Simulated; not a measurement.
Computed results, one entry a study.

```
TiI3: parallel and opposed starts
1.0
     6.41711   -3.69831    0.00000
     6.41711    3.69831    0.00000
    -0.01533    0.00000    6.51552
Ti I
2 6
Direct
  0.00000 0.00000 0.50000
  0.00000 0.00000 0.00000
  0.99957 0.30696 0.74926
  0.69227 0.30773 0.25000
  0.30696 0.99957 0.24926
  0.69304 0.00043 0.75074
  0.30773 0.69227 0.75000
  0.00043 0.69304 0.25074
# method: PBEsol with U = 3 eV on Ti d; plane-wave spin-polarised DFT, collinear, default PAW files, self-consistent single point (and 2 further levels or steps)
# program: unnamed code
# settings of one run: cutoff 420 eV, 6×6×6 k-mesh, Fermi-Dirac occupations, smearing width 0.02 eV, start orbitals atoms, PAW set soft 2
# cost: 5 runs, 26 min in all on 4 threads of Arm Neoverse V2, shared host (the runs of this entry)
# notes: In doubt: couplings from runs with rigid moments are approximate, which bears on exchange couplings and what follows from them; warnings of the run leave room for a lower electronic state (in some of the runs), so energies may not be the lowest and differences between runs may mislead. The program’s warnings: specified occupation not kept. Functional: PBEsol with U = 3 eV on Ti d. The cell is a computed entry of a database, at its computed volume; whether it is the phase that this substance takes at low temperature was not checked, so the results belong to this structure alone. Some runs did not keep the orbital occupations they were started from; [rest of the remark cut]
# lowest state found: antiferromagnetic (initial antiferro +−)
# largest site moment in that state: 0.876 μB
# net moment a cell in that state: 0 μB
# next state: ferromagnetic, 95.6 meV a magnetic atom higher
```

[Logs and program files are shortened in this print: banners, set-up blocks, solver, clock and traceback lines can be left out without a mark of their own.]

[Logs are printed without paths, hosts, clocks, repeated set-up lines and the standing remarks that a program may print on its own settings, such as how far it seeks lower states.]

[Hosts, paths, dates, database ids (printed as entryN), source tags and the programs' standing remarks are cut or masked in the printed files.]

[Where a cell is said to come from a database of computed structures, the database is the Materials Project.]
